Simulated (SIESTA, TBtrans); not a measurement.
# H2 between adatoms on two Pt(111) faces, 3 x 3 cell (relaxed at zero bias, lead layers held): electron transport, part 2 of 3

The experiment to be met: platinum break junctions in hydrogen at 4.2 K show a sharp histogram peak just below 1 G0, assigned to one H2 molecule in the contact (Measurement of the conductance of a hydrogen molecule (2002), arXiv cond-mat/0208407). Aim: how much does the transmission of H2 between adatoms on two Pt(111) faces, 3 x 3 cell (relaxed at zero bias, lead layers held) hang on the level of theory, and what does each level cost? The current runs along the third cell vector; the first and last atoms are layers of the leads.

SIESTA 5.4.2 and TBtrans 5.4.2; PBE, numerical atomic orbitals (SZP), PseudoDojo norm-conserving files converted to PSML; other levels are named step by step (the session's first sound run).

So far. Step 2 (Relaxing the channel): The path lists 3 of the run's 4 geometries; the energy of the last one is missing from the table. From the first geometry to the last the energy changes by -0.310 eV. Step 3 (One principal layer of the lead): SIESTA lists orbital radii in bohr. The longest on the lead's atoms, 6.39 bohr, is 3.38 Å, so two such orbitals overlap up to 6.77 Å; the nearest atoms of layers two apart are 9.31 Å apart.

## 4. Self-consistent junction, 0 V, case PBE, SZP, periodic

This step: PBE, numerical atomic orbitals (SZP), PseudoDojo norm-conserving files converted to PSML; periodic run of the junction (SIESTA 5.4.2).

System of this step: H2 between adatoms on two Pt(111) faces, 3 x 3 cell as built, then relaxed. The cell holds 76 atoms: 74 Pt and 2 H. Cell: a = 8.422 Å, b = 8.422 Å, c = 24.570 Å, α = 90.0°, β = 90.0°, γ = 60.0°. Regions: left electrode layer, 27 atoms (27 Pt); scattering region, 22 atoms (20 Pt and 2 H); right electrode layer, 27 atoms (27 Pt). The structure's axis is c.

The junction runs as a periodic cell, and its Hamiltonian is saved for the transmission.

DEV.fdf reads:

```
SystemLabel DEV
NumberOfAtoms 76
NumberOfSpecies 2
%block ChemicalSpeciesLabel
  1 78 Pt
  2 1 H
%endblock ChemicalSpeciesLabel
LatticeConstant 1.0 Ang
%block LatticeVectors
  8.421642 0.000000 0.000000
  4.210821 7.293356 0.000000
  0.000000 0.000000 24.570309
%endblock LatticeVectors
AtomicCoordinatesFormat Ang
%block AtomicCoordinatesAndAtomicSpecies
  0.000000 0.000000 1.146040 1
  1.403607 2.431119 1.146040 1
  2.807214 4.862237 1.146040 1
  2.807214 0.000000 1.146040 1
  4.210821 2.431119 1.146040 1
  5.614428 4.862237 1.146040 1
  5.614428 0.000000 1.146040 1
  7.018035 2.431119 1.146040 1
  8.421642 4.862237 1.146040 1
  1.403607 0.810373 3.438121 1
  2.807214 3.241491 3.438121 1
  4.210821 5.672610 3.438121 1
  4.210821 0.810373 3.438121 1
  5.614428 3.241491 3.438121 1
  7.018035 5.672610 3.438121 1
  7.018035 0.810373 3.438121 1
  8.421642 3.241491 3.438121 1
  9.825249 5.672610 3.438121 1
  2.807214 1.620746 5.730201 1
  4.210821 4.051864 5.730201 1
  5.614428 6.482983 5.730201 1
  5.614428 1.620746 5.730201 1
  7.018035 4.051864 5.730201 1
  8.421642 6.482983 5.730201 1
  8.421642 1.620746 5.730201 1
  9.825249 4.051864 5.730201 1
  11.228856 6.482983 5.730201 1
  4.210790 2.431101 7.740353 1
  4.210829 2.431124 9.390926 2
  4.210814 2.431115 10.595938 2
  4.210852 2.431137 12.247177 1
  1.403607 0.810373 14.255946 1
  2.807214 3.241491 14.255946 1
  4.210821 5.672610 14.255946 1
  4.210821 0.810373 14.255946 1
  5.614428 3.241491 14.255946 1
  7.018035 5.672610 14.255946 1
  7.018035 0.810373 14.255946 1
  8.421642 3.241491 14.255946 1
  9.825249 5.672610 14.255946 1
  2.807214 1.620746 16.548027 1
  4.210821 4.051864 16.548027 1
  5.614428 6.482983 16.548027 1
  5.614428 1.620746 16.548027 1
  7.018035 4.051864 16.548027 1
  8.421642 6.482983 16.548027 1
  8.421642 1.620746 16.548027 1
  9.825249 4.051864 16.548027 1
  11.228856 6.482983 16.548027 1
  0.000000 0.000000 18.840108 1
  1.403607 2.431119 18.840108 1
  2.807214 4.862237 18.840108 1
  2.807214 0.000000 18.840108 1
  4.210821 2.431119 18.840108 1
  5.614428 4.862237 18.840108 1
  5.614428 0.000000 18.840108 1
  7.018035 2.431119 18.840108 1
  8.421642 4.862237 18.840108 1
  1.403607 0.810373 21.132188 1
  2.807214 3.241491 21.132188 1
  4.210821 5.672610 21.132188 1
  4.210821 0.810373 21.132188 1
  5.614428 3.241491 21.132188 1
  7.018035 5.672610 21.132188 1
  7.018035 0.810373 21.132188 1
  8.421642 3.241491 21.132188 1
  9.825249 5.672610 21.132188 1
  2.807214 1.620746 23.424269 1
  4.210821 4.051864 23.424269 1
  5.614428 6.482983 23.424269 1
  5.614428 1.620746 23.424269 1
  7.018035 4.051864 23.424269 1
  8.421642 6.482983 23.424269 1
  8.421642 1.620746 23.424269 1
  9.825249 4.051864 23.424269 1
  11.228856 6.482983 23.424269 1
%endblock AtomicCoordinatesAndAtomicSpecies
XC.Functional GGA
XC.Authors PBE
PAO.BasisSize SZP
PAO.EnergyShift 0.01 Ry
PAO.SplitNorm 0.15
Mesh.Cutoff 250 Ry
ElectronicTemperature 300 K
Spin non-polarized
MaxSCFIterations 200
SCF.MustConverge true
SCF.DM.Tolerance 0.0001
SCF.H.Tolerance 0.001 eV
SCF.Mixer.Method Pulay
SCF.Mixer.Weight 0.05
SCF.Mixer.History 10
WriteMullikenPop 1
%block kgrid.MonkhorstPack
  3 0 0 0.0
  0 3 0 0.0
  0 0 1 0.0
%endblock kgrid.MonkhorstPack
%block TS.Elecs
  Left
  Right
%endblock TS.Elecs
%block TS.Elec.Left
  HS ELEC.TSHS
  chemical-potential Left
  semi-inf-direction -A3
  electrode-position 1
  bulk false
  Eta 0.0001 eV
  Out-of-core true
  tbt.Out-of-core false
%endblock TS.Elec.Left
%block TS.Elec.Right
  HS ELEC.TSHS
  chemical-potential Right
  semi-inf-direction +A3
  electrode-position end -1
  bulk false
  Eta 0.0001 eV
  Out-of-core true
  tbt.Out-of-core false
%endblock TS.Elec.Right
%block TS.ChemPots
  Left
  Right
%endblock TS.ChemPots
%block TS.ChemPot.Left
  mu V/2
  contour.eq
    begin
      C-Left
      T-Left
    end
%endblock TS.ChemPot.Left
%block TS.Contour.C-Left
  part circle
  from -120.0 eV + V/2 to -10 kT + V/2
  points 40
  method g-legendre
%endblock TS.Contour.C-Left
%block TS.Contour.T-Left
  part tail
  from prev to inf
  points 10
  method g-fermi
%endblock TS.Contour.T-Left
%block TS.ChemPot.Right
  mu -V/2
  contour.eq
    begin
      C-Right
      T-Right
    end
%endblock TS.ChemPot.Right
%block TS.Contour.C-Right
  part circle
  from -120.0 eV - V/2 to -10 kT - V/2
  points 40
  method g-legendre
%endblock TS.Contour.C-Right
%block TS.Contour.T-Right
  part tail
  from prev to inf
  points 10
  method g-fermi
%endblock TS.Contour.T-Right
TS.Elecs.Neglect.Principal true
TS.Contours.Eq.Pole 2.5 eV
%block TS.Contours.nEq
  neq
%endblock TS.Contours.nEq
%block TS.Contour.nEq.neq
  part line
  from -|V|/2 - 5 kT to |V|/2 + 5 kT
  delta 0.02 eV
  method mid-rule
%endblock TS.Contour.nEq.neq
SaveElectrostaticPotential true
DM.UseSaveDM true
SolutionMethod diagon
TS.HS.Save true
```

Run with:

```
$ OMP_NUM_THREADS=1 mpirun -n 4 siesta DEV.fdf > periodic.scf0.out
```

Log:

```text
[set-up: chosen lines alone; mixer, timer, moment and ruler lines and repeats of a warning are left out throughout]
                           *  WELCOME TO SIESTA  *
reinit: Reading from file DEV.fdf
reinit: System Label: DEV
Semicore shell(s) with  8 electrons included in the valence for Pt
# WARNING: This information might be incomplete!
siesta: System type = bulk
initatomlists: Number of atoms, orbitals, and projectors:     76   970  2378
redata: Spin configuration                          = none
redata: Mesh Cutoff                                 =   250.0000 Ry
redata: Max. number of SCF Iter                     =      200
Total number of electrons:  1334.000000
siesta: k-grid: Number of k-points = 5
Attempting to read DM from file... Failed...
InitMesh: MESH = 72 x 72 x 240 = 1244160
InitMesh: Mesh cutoff (required, used) =   250.000   263.696 Ry
[...]
iscf     Eharris(eV)        E_KS(eV)     FreeEng(eV)     dDmax    Ef(eV) dHmax(eV)
   scf:    1  -260916.810278  -262214.408888  -262214.703941  0.682306  0.357675 72.538197
   scf:    2  -236026.725193  -255149.836524  -255149.959001  1.438594 -0.097188241.642945
   scf:    3  -261997.467205  -262768.342482  -262768.634285  1.287725 -0.291040 22.003818
   scf:    4  -261613.981981  -262473.483966  -262473.759141  1.010164 -1.478417 78.289727
   scf:    5  -261538.095242  -262046.623795  -262046.799927  0.477571 -1.762735112.832548
   scf:    6  -262114.313398  -262080.718112  -262080.900249  0.022479 -1.762215111.187088
   scf:    7  -262429.610265  -262262.387880  -262262.605965  0.157821 -1.803381 98.354806
   scf:    8  -262669.911306  -262791.483341  -262791.803345  1.383562 -1.945570 29.548753
   scf:    9  -262891.304155  -262854.124093  -262854.443619  0.070914 -2.165797 13.985220
   scf:   10  -262857.429227  -262860.696024  -262861.038013  0.108813 -2.292486 11.327211
   scf:   11  -262299.894510  -262702.591780  -262702.936503  0.629869 -2.463483 54.046689
   scf:   12  -262864.047917  -262807.440134  -262807.798685  0.431327 -2.815445 38.085407
   scf:   13  -262787.915290  -262864.509527  -262864.904571  0.439588 -2.804874 12.290622
   scf:   14  -262859.730069  -262880.209598  -262880.586407  0.167508 -2.887554  6.774930
   scf:   15  -262885.466930  -262883.939023  -262884.320543  0.027363 -2.897061  3.424717
   scf:   16  -262884.476544  -262884.351869  -262884.738776  0.015527 -2.912893  3.104039
   scf:   17  -262884.932202  -262885.051471  -262885.439204  0.025147 -2.962174  1.137393
   scf:   18  -262884.929171  -262885.133266  -262885.519964  0.016526 -2.959658  0.728567
   scf:   19  -262885.180407  -262885.240613  -262885.630235  0.016613 -2.945363  0.303668
   scf:   20  -262885.266314  -262885.263762  -262885.653790  0.003751 -2.938258  0.257997
   scf:   21  -262885.269028  -262885.266945  -262885.657373  0.002731 -2.931583  0.187821
   scf:   22  -262885.268637  -262885.268515  -262885.659296  0.001808 -2.932377  0.087602
   scf:   23  -262885.269177  -262885.269121  -262885.660231  0.001620 -2.933354  0.053032
   scf:   24  -262885.269073  -262885.269181  -262885.660603  0.000741 -2.934779  0.054142
   scf:   25  -262885.269106  -262885.269189  -262885.661130  0.002271 -2.934216  0.028551
   scf:   26  -262885.268967  -262885.269083  -262885.661282  0.000677 -2.933717  0.017660
   scf:   27  -262885.268789  -262885.268943  -262885.661405  0.000509 -2.933226  0.013326
   scf:   28  -262885.268656  -262885.268802  -262885.661461  0.000198 -2.933043  0.012070
   scf:   29  -262885.268596  -262885.268704  -262885.661491  0.000102 -2.933004  0.010292
   scf:   30  -262885.268269  -262885.268491  -262885.661545  0.000205 -2.932730  0.004292
   scf:   31  -262885.268291  -262885.268391  -262885.661558  0.000081 -2.932612  0.002170
   scf:   32  -262885.268278  -262885.268335  -262885.661562  0.000055 -2.932547  0.001650
   scf:   33  -262885.268333  -262885.268334  -262885.661563  0.000019 -2.932632  0.001427
   scf:   34  -262885.268225  -262885.268280  -262885.661565  0.000078 -2.932695  0.000672
SCF Convergence by DM+H criterion
max |DM_out - DM_in|         :     0.0000783097
max |H_out - H_in|      (eV) :     0.0006721073
SCF cycle converged after 34 iterations
[...]
siesta: E_KS(eV) =          -262885.2683
[...]
Max    0.921119    constrained
[...]
siesta: Final energy (eV):
siesta:  Band Struct. =  -44237.799297
siesta:       Kinetic =   74784.711360
siesta:       Hartree =  324777.223154
siesta:         Edftu =       0.000000
siesta:       Eso     =       0.000000
siesta:    Ext. field =       0.000000
siesta:         Exch. =  -44890.340275
siesta:         Corr. =   -2895.173424
siesta:     Bulk bias =       0.000000
siesta:   Exch.-corr. =  -47785.513699
siesta:  Ion-electron = -734339.048658
siesta:       Ion-ion =  119677.359562
siesta:       Ekinion =       0.000000
siesta: D3 dispersion =       0.000000
siesta:         Total = -262885.268280
siesta:         Fermi =      -2.932695
[...]
WARNING: BASIS_ENTHALPY and BASIS_HARRIS_ENTHALPY files are deprecated. They will be removed in future releases.
[...]
dhscf: Vacuum level (max, mean) =    2.342059    2.306451 eV
[...]
Job completed
Job completed
```

Run time: 4.7 min. Hardware: 4 MPI ranks of Arm Neoverse V2, shared host; peak memory 1.2 GiB.

Numbers from this step:

| Item | Value |
| --- | --- |
| free energy | -262885.6616 eV |
| Fermi energy | -2.933 eV |
| orbitals | 970 |

This run is periodic; the leads' self-energies come in only at the next step. The largest force on an atom between the electrode layers is 0.93 eV/Å; atoms there that the relaxation held count too.

## 5. Transmission at zero bias, case PBE, SZP, periodic

This step: PBE, numerical atomic orbitals (SZP), PseudoDojo norm-conserving files converted to PSML; Hamiltonian of the periodic cell between leads' self-energies (TBtrans 5.4.2).

With the Hamiltonian fixed, the transmission follows on an energy grid along the real axis; no further self-consistency is needed.

TBT.fdf reads:

```
TS.Voltage 0 eV
TBT.HS DEV.TSHS
%block TBT.k
  4 0 0 0.0
  0 4 0 0.0
  0 0 1 0.0
%endblock TBT.k
%block TBT.Contour.line
  from -0.62 eV to 0.62 eV
  delta 0.04 eV
  method mid-rule
%endblock TBT.Contour.line
TBT.T.Bulk true
TBT.DOS.Gf true
TBT.T.Eig 5
TBT.Elecs.Eta 0.0001 eV
%include DEV.fdf
```

Run with:

```
$ OMP_NUM_THREADS=1 mpirun -n 4 tbtrans TBT.fdf > periodic.tbt0.out
```

Log:

```text
[set-up: chosen lines alone; mixer, timer, moment and ruler lines and repeats of a warning are left out throughout]
                           *  WELCOME TO TBtrans  *
reinit: Reading from file TBT.fdf
reinit: System Label: DEV
tbt: Number of transport k-points = 10
tbt: Electronic temperature (reference)             =  300.0000 K
tbt: No applied bias
tbt:           >> Electrodes <<
tbt: >> Left
tbt:   Chemical shift                               =    0.000000 eV
tbt:   Electronic temperature                       =  300.000000 K
tbt:   Electrode self-energy imaginary Eta          =  0.1000E-03 eV
tbt: >> Right
tbt:   Chemical shift                               =    0.000000 eV
tbt:   Electronic temperature                       =  300.000000 K
tbt:   Electrode self-energy imaginary Eta          =  0.1000E-03 eV
ts:              >> TBtrans contour <<
 Left principal cell is perfect!
 Right principal cell is perfect!
Region (22): [A]-device
  [ 28 -- 49 ]
  [ 1 -- 27 ]
  [ 28 -- 31 ]
  [ 50 -- 76 ]
  [ 31 -- 49 ]
Region (2): [TRI] device region
tbt: [memory] sum of electrode and sparse: 32.559 MB
tbt: Estimated file size of DEV.TBT.nc: 1.167 MB
[...]
Currents (ensure entire Fermi function window):
Left -> Right, V [V] / I [A]:  0.00000     V /  0.00000     A
Left -> Right, V [V] / P [W]:  0.00000     V /  0.00000     W
```

Wall time 5.4 min (4 MPI ranks); peak memory 0.42 GiB.

Numbers from this step:

```
transmission at the Fermi level : 0.9002
open channels of the lead       : 16.23
conductance                     : 0.8922 G₀
```

One spin. The transmission by energy, zero at the Fermi level:

```
energy (eV)  transmission
     -0.600         0.695
     -0.560         0.725
     -0.480         0.741
     -0.440         0.849
     -0.360         0.886
     -0.320         0.983
     -0.280         0.999
     -0.240         0.990
     -0.200         0.965
     -0.160         0.936
     -0.120         0.961
     -0.080         0.825
     -0.040         0.895
      0.000         0.900
      0.040         0.894
      0.080         0.888
      0.160         0.899
      0.200         0.916
      0.240         0.931
      0.320         0.938
      0.360         0.943
      0.440         0.950
      0.480         0.951
      0.560         0.950
      0.600         0.949
```

At the mean Fermi level; k in fractions of b1, b2. Transmission by k:

```
   k1         k2  weight       t
-0.25  -8.54e-18   0.125  0.8954
    0          0  0.0625  0.4687
  0.5   1.71e-17  0.0625   1.001
-0.25       0.25   0.125  0.9264
    0       0.25   0.125  0.8954
 0.25       0.25   0.125  0.8953
  0.5       0.25   0.125  0.9264
-0.25        0.5   0.125  0.9264
    0        0.5  0.0625   1.001
  0.5        0.5  0.0625   1.001
```

One spin. The open channels of the lead by energy, zero at the Fermi level:

```
energy (eV)  open channels of the lead
     -0.600                       14.6
     -0.560                       14.6
     -0.480                       14.6
     -0.440                       16.9
     -0.360                       16.5
     -0.320                       17.2
     -0.240                       17.6
     -0.200                       17.2
     -0.160                       18.7
     -0.080                       16.6
     -0.040                       16.6
      0.000                       16.2
      0.040                       13.2
      0.080                       12.2
      0.160                       11.1
      0.200                       11.8
      0.240                       9.18
      0.320                       7.31
      0.360                       7.31
      0.440                       6.18
      0.480                       6.93
      0.560                       6.93
      0.600                       6.93
```

Eigenchannel transmission against energy, zero at the Fermi level:

```
energy (eV)  channel 1  channel 2  channel 3
     -0.600      0.667     0.0228    0.00538
     -0.560      0.682     0.0383    0.00420
     -0.480      0.723     0.0147    0.00407
     -0.440      0.835     0.0107    0.00389
     -0.360      0.868     0.0126    0.00443
     -0.320      0.970    0.00893    0.00422
     -0.240      0.978    0.00789    0.00378
     -0.200      0.953    0.00801    0.00365
     -0.160      0.925    0.00670    0.00385
     -0.080      0.812    0.00707    0.00559
     -0.040      0.878     0.0116    0.00581
      0.000      0.878     0.0151    0.00754
      0.040      0.860     0.0246    0.00945
      0.080      0.865     0.0146    0.00802
      0.160      0.878     0.0141    0.00664
      0.200      0.893     0.0162    0.00669
      0.240      0.911     0.0153    0.00458
      0.320      0.930    0.00649    0.00171
      0.360      0.937    0.00513    0.00126
      0.440      0.948    0.00169     5.5e-4
      0.480      0.949    0.00219     6.5e-4
      0.560      0.948    0.00157     5.5e-4
      0.600      0.948    0.00119     6.0e-4
```

The conductance is 0.892 G0. The largest eigenchannels at the Fermi level pass 0.88 and 0.015 (means over the transverse mesh). By hand: With G0 = 2e²/h = 77.48 µS, G = 0.892 × 77.48 µS = 69.1 µS, a resistance of 14.5 kΩ a cell.

## 6. Self-consistent junction, 0 V, case basis SZ

This step: PBE, numerical atomic orbitals (SZ), PseudoDojo norm-conserving files converted to PSML; periodic run of the junction (SIESTA 5.4.2).

Changed here: basis SZ. A smaller basis is cheaper as a rule and a larger one more complete; the conductance shows what that is worth. The electrode was run again at this level first.

DEV.fdf: that of step 4 with these lines changed.

```diff
@@ -94,3 +94,3 @@
 XC.Authors PBE
-PAO.BasisSize SZP
+PAO.BasisSize SZ
 PAO.EnergyShift 0.01 Ry
```

Run with:

```
$ OMP_NUM_THREADS=1 mpirun -n 4 siesta DEV.fdf > sz.scf0.out
```

Log:

```text
[...]
initatomlists: Number of atoms, orbitals, and projectors:     76   742  2378
siesta: k-grid: Number of k-points = 5
Attempting to read DM from file... Failed...
InitMesh: MESH = 72 x 72 x 240 = 1244160
[...]
iscf     Eharris(eV)        E_KS(eV)     FreeEng(eV)     dDmax    Ef(eV) dHmax(eV)
[...]
scf:   24  -262633.988063  -262633.988105  -262634.310228  0.000659 -0.429057  0.002744
   scf:   25  -262633.988085  -262633.988095  -262634.310229  0.000111 -0.429153  0.001068
   scf:   26  -262633.988095  -262633.988095  -262634.310229  0.000021 -0.429066  0.001191
   scf:   27  -262633.988083  -262633.988089  -262634.310230  0.000035 -0.429021  0.000803
[...]
SCF Convergence by DM+H criterion
max |DM_out - DM_in|         :     0.0000346644
max |H_out - H_in|      (eV) :     0.0008026462
SCF cycle converged after 27 iterations
siesta:         Total = -262633.988089
siesta:         Fermi =      -0.429021
dhscf: Vacuum level (max, mean) =    1.853796    1.620738 eV
Job completed
```

Run time: 96 s. Hardware: 4 MPI ranks; peak memory 0.99 GiB.

## 7. Transmission at zero bias, case basis SZ

This step: PBE, numerical atomic orbitals (SZ), PseudoDojo norm-conserving files converted to PSML; Hamiltonian of the periodic cell between leads' self-energies (TBtrans 5.4.2).

TBT.fdf is that of step 5.

Run with:

```
$ OMP_NUM_THREADS=1 mpirun -n 4 tbtrans TBT.fdf > sz.tbt0.out
```

Log:

```text
[set-up: chosen lines alone; mixer, timer, moment and ruler lines and repeats of a warning are left out throughout]
                           *  WELCOME TO TBtrans  *
reinit: Reading from file TBT.fdf
reinit: System Label: DEV
tbt: Number of transport k-points = 10
tbt: Electronic temperature (reference)             =  300.0000 K
tbt: No applied bias
tbt:           >> Electrodes <<
tbt: >> Left
tbt:   Chemical shift                               =    0.000000 eV
tbt:   Electronic temperature                       =  300.000000 K
[...]
tbt:   Electronic temperature                       =  300.000000 K
tbt:   Electrode self-energy imaginary Eta          =  0.1000E-03 eV
ts:              >> TBtrans contour <<
 Left principal cell is perfect!
 Right principal cell is perfect!
Region (22): [A]-device
  [ 28 -- 49 ]
  [ 1 -- 27 ]
  [ 28 -- 31 ]
  [ 50 -- 76 ]
  [ 31 -- 49 ]
Region (2): [TRI] device region
tbt: [memory] sum of electrode and sparse: 16.442 MB
tbt: Estimated file size of DEV.TBT.nc: 917.828 kB
[...]
Currents (ensure entire Fermi function window):
Left -> Right, V [V] / I [A]:  0.00000     V /  0.00000     A
Left -> Right, V [V] / P [W]:  0.00000     V /  0.00000     W
```

Wall time 2.6 min (4 MPI ranks); peak memory 0.3 GiB.

One spin. Table of transmission by energy, zero at the Fermi level:

```
energy (eV)  transmission
     -0.600         0.967
     -0.560         0.987
     -0.520         0.946
     -0.480         0.935
     -0.440         0.989
     -0.400         0.984
     -0.360         0.998
     -0.320         0.997
     -0.280         0.995
     -0.240         0.993
     -0.200         0.990
     -0.160         0.977
     -0.120         0.959
     -0.080         0.970
     -0.040         0.967
      0.000         0.979
      0.040         0.978
      0.080         0.987
      0.120         0.993
      0.160         0.989
      0.200         0.978
      0.240         0.955
      0.280         0.922
      0.320         0.902
      0.360         0.884
      0.400         0.868
      0.440         0.849
      0.480         0.819
      0.520         0.784
      0.560         0.765
      0.600         0.751
```

The conductance is 0.976 G0, 9.4 % over that of the case PBE, SZP, periodic. At the Fermi level one eigenchannel carries it, with T = 0.98 (means over the transverse mesh).

(Continued in part 3 of 3.)

[Logs are printed without paths, hosts, clocks, repeated set-up lines and the standing remarks that a program may print on its own settings, such as how far it seeks lower states.]

[Hosts, paths, dates, database ids (printed as entryN), source tags and the programs' standing remarks are cut or masked in the printed files.]

[The hand estimate by Mott's formula is printed only where it lies within 25 % of the full integral.]
